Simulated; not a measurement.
## Quasiparticle gap of GaSb (F-43m)

Wanted: the fundamental gap of GaSb (F-43m) with a many-body correction, and what it costs.

Method: r2SCAN, then G0W0 on it, plane waves, PAW.

Most raw output is cut from this account.

The database entry behind the starting cell differs from later determinations by our own check (about 0.4 % long), so it need not match the best structure at ambient conditions.

### 1. The starting structure

The structure is cubic, space group F-43m (No. 216). The conventional cell has a = 6.118 Å, b = 6.118 Å, c = 6.118 Å, α = 90.00°, β = 90.00°, γ = 90.00°. Nearest to Ga lie 4 Sb at 2.65 Å. Nearest to Sb lie 4 Ga at 2.65 Å. Farther neighbours are not listed.

The cell and positions come from the Crystallography Open Database and are kept as given unless a step says otherwise. Spin-orbit coupling is left out unless a step names it.

### 2. The r2SCAN band structure

Levels along a band path, at the cheap level, show where the edges lie and whether the meshes to come will hold them.

This step: DFT, r2SCAN, plane waves, PAW; PAW set soft_1.

Contents of input.yaml:

```yaml
crystal:
  lattice:
    - [0.0, 3.059, 3.059]
    - [3.059, 0.0, 3.059]
    - [3.059, 3.059, 0.0]
  atoms:
    - { symbol: Ga, position: [0.0, 0.0, 0.0] }
    - { symbol: Sb, position: [0.25, 0.25, 0.25] }
kpoints:
  mp_grid: { grid: [6, 6, 6] }
  band_path:
    path:
      - [[0.0, 0.0, 0.0], [-0.5, -0.5, 0.0], [-0.375, -0.375, 0.25]]
      - [[-0.375, 0.0, 0.375], [0.0, 0.0, 0.0], [0.0, 0.0, 0.5], [-0.5, -0.25, 0.25], [-0.5, -0.5, 0.0]]
    npoints: 10
hamiltonian:
  xc: r2scan
  pseudopotentials: { kind: paw, paw: { folder: soft_1 } }
scf:
  occupations: { method: fermi_dirac, width: 0.02 }
  n_extra_bands: 4
output:
  eigenvalues: true
  write_density: true
  write_potential: true
  elf: true
  volumetric_format: npy
```

Started as:

```bash
$ dft run input.yaml --threads 3 --pin off --max-ram 92160MiB --backend cuda --events-out ev --progress --plain --runs-dir out --devices 1 --max-vram 13GiB
```

Run time: 8.2 s. Hardware: 1 × NVIDIA H100 80GB HBM3 (shared by 6 runs) with 3 threads of AMD EPYC 7R13 (Zen 3), shared host; peak memory 0.96 GiB.

Numbers from this step:

| Quantity | Value |
| --- | --- |
| filled bands | 14 |
| gap | 0.4709 eV |
| valence top at | Γ |
| conduction bottom at | Γ |
| least direct gap | 0.4709 eV |

The gap is direct, at Γ.

Electronic bands along the path, in eV, zero at the top of the highest nominally filled band:

| point | band 11 | band 12 | band 13 | band 14 | band 15 | band 16 | band 17 | band 18 |
| --- | --- | --- | --- | --- | --- | --- | --- | --- |
| Γ | -11.93 | 0.00 | 0.00 | 0.00 | 0.47 | 2.99 | 2.99 | 2.99 |
| halfway | -11.04 | -4.10 | -1.74 | -1.74 | 1.47 | 3.05 | 5.89 | 5.89 |
| X | -9.32 | -7.03 | -2.69 | -2.69 | 1.13 | 1.49 | 9.31 | 9.31 |
| halfway | -9.31 | -6.99 | -3.16 | -2.59 | 1.37 | 2.26 | 8.40 | 8.58 |
| U | -9.39 | -6.84 | -3.74 | -2.29 | 1.65 | 4.21 | 7.12 | 7.28 |
| jump to K | -9.39 | -6.84 | -3.74 | -2.29 | 1.65 | 4.21 | 7.12 | 7.28 |
| halfway | -10.96 | -4.54 | -2.46 | -0.74 | 2.24 | 4.07 | 4.30 | 5.22 |
| Γ | -11.93 | 0.00 | 0.00 | 0.00 | 0.47 | 2.99 | 2.99 | 2.99 |
| halfway | -11.27 | -4.09 | -0.73 | -0.73 | 1.11 | 3.91 | 3.91 | 5.66 |
| L | -10.20 | -6.57 | -1.21 | -1.21 | 0.70 | 4.03 | 4.03 | 6.93 |
| halfway | -9.83 | -6.54 | -3.19 | -1.97 | 2.60 | 3.73 | 5.77 | 6.90 |
| W | -9.27 | -6.89 | -3.47 | -3.25 | 4.03 | 4.63 | 4.83 | 5.12 |
| halfway | -9.30 | -6.96 | -3.12 | -3.00 | 2.18 | 2.47 | 7.45 | 7.53 |
| X | -9.32 | -7.03 | -2.69 | -2.69 | 1.13 | 1.49 | 9.31 | 9.31 |

Valence density in the ac plane of a cell with a along [110], b along [-110] and c along [001] of the cube at fractional y = 0.000, with atoms of Ga and Sb within 0.2 Å of it. It is the smooth field of the valence electrons, not physical close to the nuclei.

Ten steps, logarithmic in the rise over the least value, from '_' (0 e/Å³) to '@' (34 e/Å³), each cell a mean:
```
%%++::..............--##%%++::..............--##
--::....::::--::....::----::....::::--::....::--
......::--++**==::............::--++**==::......
____..::++##%%**--..________..::++##%%**--..____
______..==####**--..__________..==####**--..____
______..::====--..____________..::====--..______
________........________________........________
________________________________________________
________________________________________________
________________________________________________
________________________________________________
________________________________________________
________________________________________________
::..________________....::..________________....
**--..____________..::++**--..____________..::++
@@**::..__________..==%%@@**::..__________..==%%
```
Columns run along a (8.7 Å), rows up along c (6.1 Å), edges of the conventional cell, whose origin can differ from the input's. Atoms in or near the plane, at fractional coordinates: Ga at (0.50, 0.00), Ga at (0.00, 0.00), Sb at (0.75, 0.75), Sb at (0.25, 0.75).

Electrostatic potential energy in the ac plane of a cell with a along [110], b along [-110] and c along [001] of the cube at fractional y = 0.000, with atoms of Ga and Sb within 0.2 Å of it. With pseudopotentials it is smooth inside the atoms' cores, unlike the true potential.

Ten even steps from '_' (-32 eV) to '@' (24 eV), each cell a mean:
```
@@%%++************++**@@@@%%++************++**@@
##++++**==--::--++**++**##++++**==--::--++**++**
++****++..______--******++****++..______--******
####**--________::++########**--________::++####
####**==________::**########**==________::**####
######++::____..==**##########++::____..==**####
######****====++**############****====++**######
############**######################**##########
################################################
################################################
################################################
################################################
**####################****####################**
++++**############****++++++**############****++
%%**++**##########**++%%%%**++**##########**++%%
@@@@++**##########++##@@@@@@++**##########++##@@
```
Columns run along a (8.7 Å; values clipped at the 3rd and 97th percentile), rows up along c (6.1 Å), edges of the conventional cell, whose origin can differ from the input's. Atoms in or near the plane, at fractional coordinates: Ga at (0.50, 0.00), Ga at (0.00, 0.00), Sb at (0.75, 0.75), Sb at (0.25, 0.75).

### 3. One-shot GW

Now the one-shot GW correction: screening in the RPA, then the self-energy of the levels asked for. This step takes hard PAW files.

This step: G0W0 on r2SCAN, plane waves, PAW.

Contents of input.yaml:

```yaml
crystal:
  lattice:
    - [0.0, 3.059, 3.059]
    - [3.059, 0.0, 3.059]
    - [3.059, 3.059, 0.0]
  atoms:
    - { symbol: Ga, position: [0.0, 0.0, 0.0] }
    - { symbol: Sb, position: [0.25, 0.25, 0.25] }
kpoints:
  mp_grid: { grid: [8, 8, 8] }
hamiltonian:
  xc: r2scan
  pseudopotentials: { kind: paw, source: dft }
scf:
  occupations: { method: fixed }
gw:
  n_empty_bands: 513
  ecut_chi: 250
  qp_bands: [v2, c2]
  qp_kpoints: band_edges
  screening: { model: contour_deformation }
```

The job ended after 5.8 min (1 × NVIDIA H100 80GB HBM3 (shared by 6 runs) with 3 threads; peak memory 5.7 GiB).

This step gave:

| Quantity | Value |
| --- | --- |
| bands summed | 534 |
| RPA ε∞ on this mesh (eigenvalues) | 32.08, 32.08, 32.08 |
| plane waves in the screening matrix | 531 |
| q-points in the mesh | 512 |
| G0W0 gap on the mesh | 0.7863 eV |
| k of the valence top | 0, 0, 0 |
| k of the conduction bottom | 0, 0, 0 |
| starting gap on the mesh | 0.4710 eV |
| Z at the valence top | 0.7609 |
| Z at the conduction bottom | 0.7674 |
| least direct G0W0 gap on the computed points | 0.7863 eV |

The gap on the mesh goes from 0.47 eV to 0.79 eV, a correction of +0.32 eV. Between the two edge states, bare exchange in place of the xc potential would open the gap by 4.51 eV, and correlation takes back 4.20 eV.

Limits: finite bands, cutoff and mesh; mesh may overstate the screening; no spin-orbit coupling. v1 is the top filled band, c1 the lowest empty one. Levels before and after the correction, in eV, zero at the valence-band top of each column:

```
           conduction bottom  valence top
Kohn-Sham               0.47         0.00
     G0W0               0.79         0.00
```

|  | level | occupation | energy (eV) |
| --- | --- | --- | --- |
| Kohn-Sham | Γ v2-v1 | 2 | 0.000 |
| Kohn-Sham | Γ c1 | 0 | 0.471 |
| Kohn-Sham | Γ c2 | 0 | 2.996 |
| G0W0 | Γ v2-v1 | 2 | 0.000 |
| G0W0 | Γ c1 | 0 | 0.786 |
| G0W0 | Γ c2 | 0 | 3.362 |

Mean over the mesh in bins of 0.25 1/Å. Table of static inverse dielectric function, diagonal by length of q+G:

length of q+G (Å⁻¹), static inverse dielectric function, diagonal and a bar from the least value:
```
     0.30      0.119 
     0.51      0.176 ##
     0.76      0.258 #####
     1.02      0.351 ########
     1.25      0.433 ###########
     1.50      0.512 #############
     1.76      0.588 ################
     2.00      0.650 ##################
     2.25      0.703 ####################
     2.50      0.747 ######################
     2.75      0.786 #######################
     3.00      0.821 ########################
     3.25      0.853 #########################
     3.50      0.880 ##########################
     3.75      0.903 ###########################
     4.00      0.920 ############################
     4.25      0.933 ############################
     4.50      0.944 ############################
     4.75      0.952 #############################
     5.00      0.959 #############################
     5.25      0.965 #############################
     5.50      0.970 #############################
     5.75      0.974 #############################
     6.00      0.977 #############################
     6.25      0.980 ##############################
     6.50      0.983 ##############################
     6.75      0.985 ##############################
     7.00      0.987 ##############################
     7.26      0.988 ##############################
     7.50      0.990 ##############################
     7.75      0.991 ##############################
     7.99      0.992 ##############################
```

How the two edges are built up, in eV (the quasiparticle level is the starting level plus Σx plus Σc less Vxc):

```
 run               edge  start      Σx     Σc     Vxc     Z    QP
G0W0        valence top   9.00  -15.26   0.45  -14.42  0.76  8.60
G0W0  conduction bottom   9.47  -12.21  -3.75  -15.88  0.77  9.38
```

### 4. Spin-orbit coupling

Spin-orbit coupling can split or shift the edges; a non-collinear run measures by how much.

This step: DFT, r2SCAN with spin-orbit coupling, plane waves, PAW; PAW set soft_1.

Contents of input.yaml:

```yaml
crystal:
  lattice:
    - [0.0, 3.059, 3.059]
    - [3.059, 0.0, 3.059]
    - [3.059, 3.059, 0.0]
  atoms:
    - { symbol: Ga, position: [0.0, 0.0, 0.0] }
    - { symbol: Sb, position: [0.25, 0.25, 0.25] }
kpoints:
  mp_grid: { grid: [6, 6, 6] }
  band_path:
    path:
      - [0.0, 0.0, 0.0]
      - [-0.5, -0.5, 0.0]
      - [-0.375, -0.375, 0.25]
      - [-0.375, 0.0, 0.375]
      - [0.0, 0.0, 0.5]
      - [-0.5, -0.25, 0.25]
    npoints: 1
hamiltonian:
  xc: r2scan
  pseudopotentials: { kind: paw_fr, paw: { folder: soft_1 } }
scf:
  occupations: { method: fermi_dirac, width: 0.02 }
  n_extra_bands: 8
magnetization:
  noncollinear: true
  spin_orbit: true
output:
  eigenvalues: true
```

The job ended after 8.1 s (1 × NVIDIA H100 80GB HBM3 (shared by 6 runs) with 3 threads; peak memory 1 GiB).

Numbers from this step:

```yaml
gap: 0.2568 eV
valence_top_at: Γ
conduction_bottom_at: Γ
least_direct_gap: 0.2568 eV
```

The gap stands −0.21 eV against r2SCAN.

With spin-orbit coupling the r2SCAN gap goes from 0.471 eV to 0.257 eV, a change of −0.214 eV, read at the same corners and edge points and on the mesh. Added to the G0W0 gap, 0.786 eV, it gives 0.572 eV.

### 5. What came out

* r2SCAN gap: 0.47 eV, direct
* G0W0 gap on the mesh: 0.79 eV, from k = Γ to k = Γ
* with the spin-orbit change: 0.57 eV
* GW settings: 8×8×8 mesh, 513 empty bands, screening to 250 eV, hard PAW files
* known limits: not at the basis limit; mesh may overstate the screening

What this shows: G0W0 changes the gap by +0.32 eV, from 0.47 eV to 0.79 eV on the mesh: the valence edge shifts by −0.40 eV and the conduction edge by −0.09 eV on the run's own scale. Z is 0.76 and 0.77 at the edges, as usual for well-defined quasiparticles. The GW step took 5.8 min, about 43 times the 8.2 s of the r2SCAN step. The run is at finite bands, cutoff and mesh; with a second rung (259 bands and 150 eV gave 0.87 eV, 534 bands and 250 eV 0.79 eV), a line in one over the bands estimates the limit at 0.71 eV on this mesh. The RPA ε∞ on this mesh reaches over 25; with a narrow direct gap a coarse mesh can overstate it, and the correction is then too small.

[Paths, hosts, dates, memory and timing lines, banners, echoed tables and standing remarks are left out of the program output.]

[Logs are printed without paths, hosts, clocks, repeated set-up lines and the standing remarks that a program may print on its own settings, such as how far it seeks lower states.]

[Runs of the session that timed out or met a known fault of the program may be left out.]

[Cells called generated may have been cut or substituted from an entry of the Crystallography Open Database or the Materials Project.]

[Hosts, paths, dates, database ids (printed as entryN), source tags and the programs' standing remarks are cut or masked in the printed files.]
